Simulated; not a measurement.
# LuFe2Si2: which magnetic order is lowest

A self-consistent run ends on one state, which hangs on the start. Several orders of LuFe2Si2 are therefore started and their energies compared.

Calculated with an electronic-structure code; PBEsol; plane-wave spin-polarised DFT, collinear, PAW, self-consistent single point; PAW set soft_1.

## Step 1: Starting point

The structure is tetragonal, space group I4/mmm (No. 139). The conventional cell has a = 3.841 Å, b = 3.841 Å, c = 9.727 Å, α = 90.00°, β = 90.00°, γ = 90.00°. Lu has 8 Si at 2.98 Å and 8 Fe at 3.10 Å nearest. Nearest to Fe lie 4 Si at 2.27 Å and 4 Fe at 2.72 Å and 4 Lu at 3.10 Å. Nearest to Si lie 4 Fe at 2.27 Å and 1 Si at 2.45 Å and 4 Lu at 2.98 Å. Farther neighbours are not listed.

## Step 2: Run 1 (ferro ++)

The first start has every moment pointing the same way.

File input.yaml:

```yaml
crystal:
  lattice:
    - [-1.9205128131, 1.9205128131, 4.8637477029]
    - [1.9205128131, -1.9205128131, 4.8637477029]
    - [1.9205128131, 1.9205128131, -4.8637477029]
  atoms:
    - { symbol: Lu, position: [0.0, 0.0, 0.0] }
    - { symbol: Fe, position: [0.75, 0.25, 0.5], spin: 2.8 }
    - { symbol: Fe, position: [0.25, 0.75, 0.5], spin: 2.8 }
    - { symbol: Si, position: [0.37384097, 0.37384097, 0.0] }
    - { symbol: Si, position: [0.62615903, 0.62615903, 0.0] }
magnetization:
  spin_polarized: true
kpoints:
  mp_grid: { grid: [14, 14, 14] }
hamiltonian:
  xc: pbesol
  pseudopotentials: { kind: paw, paw: { folder: soft_1 }, xc_functional: pbe }
scf:
  occupations: { method: fermi_dirac, width: 0.1 }
  lower_state_search: "off"
checkpoint:
  write: ground.run
  compress: false
  write_wavefunctions: false
  write_every: 100000
```

Run with:

```
> dft run input.yaml --threads 4 --pin off --max-ram 8192MiB --backend cpu --events-out ev --progress --plain --runs-dir out
```

Planned after this: order 2, typed as antiferro +−; run 3 (antiferro q=(0,1/2,0) +−+−); order 4, typed as antiferro q=(1/2,1/2,1/2) +−−+; start 5: antiferro q=(1/2,1/2,1/2) +−+−; energies of the orders. Settings of the main run: cutoff 420 eV, 14×14×14 k-mesh, Fermi-Dirac occupations, smearing width 0.1 eV, search for lower states off, start orbitals atoms, PAW set soft 1.

In doubt: warnings of the run leave room for a lower electronic state (in some of the runs), so energies may not be the lowest and differences between runs may mislead.

**Question.** What will these runs give for the largest site moment in that state?

Of the runs that finished, the antiferromagnetic state from the start «antiferro q=(1/2,1/2,1/2) +−+−» lies lowest, with moments up to 0.607 μB, 3.3 meV a magnetic atom below the next, a ferromagnetic state. 3 of 5 starts lost or turned typed moments, so their energies belong to the state reached, not the one typed. These are free energies at a smearing of 0.1 eV; extrapolated to zero width the step to the next state is 5.54 meV a magnetic atom.

```
lowest state found                : antiferromagnetic (started as antiferro q=(1/2,1/2,1/2) +−+−)
largest site moment in that state : 0.607 μB
net moment a cell in that state   : 0 μB
next state                        : ferromagnetic, 3.28 meV a magnetic atom higher
```

Wall times in the study that this comes from, which may hold more runs than are used here (SCF, PBEsol, spin-polarised, LuFe2Si2, cutoff 420 eV), all on 4 threads of Arm Neoverse V1, shared host:

| atoms | k-mesh | runs | wall time |
| --- | --- | --- | --- |
| 5 | 14×14×14 | 2 | 42 s to 2.2 min each |
| 10 | 14×7×14 | 1 | 3.9 min |
| 10 | 7×14×14 | 2 | 3 to 3.8 min each |

[Logs and program files are shortened in this print: banners, set-up blocks, solver, clock and traceback lines can be left out without a mark of their own.]

[Logs are printed without paths, hosts, clocks, repeated set-up lines and the standing remarks that a program may print on its own settings, such as how far it seeks lower states.]

[Hosts, paths, dates, database ids (printed as entryN), source tags and the programs' standing remarks are cut or masked in the printed files.]

[Where a cell is said to come from a database of computed structures, the database is the Materials Project.]
